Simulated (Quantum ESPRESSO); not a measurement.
System: MgO (Periclase), space group Fm-3m.

```
Mg O
1.0
    -2.08016    0.00000    2.08016
     0.00000    2.08016    2.08016
    -2.08016    2.08016    0.00000
Mg O
1 1
Cartesian
  0.0000 0.0000 0.0000
  -2.0802 2.0802 2.0802
```

Level of theory: DFT LDA, scalar-relativistic, plane waves, PseudoDojo norm-conserving pseudopotentials, in Quantum ESPRESSO 7.5. Settings: cutoff 84 Ry, 12×12×12 k-mesh, fixed occupations, response threshold 1.00e-18, field response on, 4×4×4 q-mesh.

The database entry behind the starting cell differs from later determinations by our own check (about 0.1 % long), so it need not match the best structure at ambient conditions.

Question: Give the Born charge (rows field, columns displacement), before the sum rule at this level of theory.

Neutrality makes the Born charges add up to zero. The most electronegative element, O, alone carries negative charge. Mean Born charge (rows field, columns displacement), before the sum rule: Mg1 1.97, O2 -1.97 e.

Born charge (rows field, columns displacement), before the sum rule (e), principal values of the symmetric part by kind of site:

| atom | atoms with these values | low | middle | high | mean |
| --- | --- | --- | --- | --- | --- |
| Mg1 | 1 | 1.97 | 1.97 | 1.97 | 1.97 |
| O2 | 1 | -1.97 | -1.97 | -1.97 | -1.97 |

In full for Mg1:

```
1.97 0.00 0.00
0.00 1.97 0.00
0.00 0.00 1.97
```

Wall times in the study that this comes from, which may hold more runs than are used here (LDA, MgO, 2 atoms, k-mesh 12×12×12, cutoff 84 Ry), all on 4 MPI ranks of Arm Neoverse V1, shared host:

| program | run | q-mesh | wall time |
| --- | --- | --- | --- |
| Quantum ESPRESSO's pw.x | SCF | – | 7.3 s |
| Quantum ESPRESSO's ph.x | phonons by linear response | 4×4×4 | 61 min |

Each time is that of one step. Some steps read the files of earlier runs, which need not all be listed here.

[Host names and launcher messages were left out of these logs when they were recorded.]

[Logs are printed without paths, hosts, clocks, repeated set-up lines and the standing remarks that a program may print on its own settings, such as how far it seeks lower states.]

[Hosts, paths, dates, database ids (printed as entryN), source tags and the programs' standing remarks are cut or masked in the printed files.]
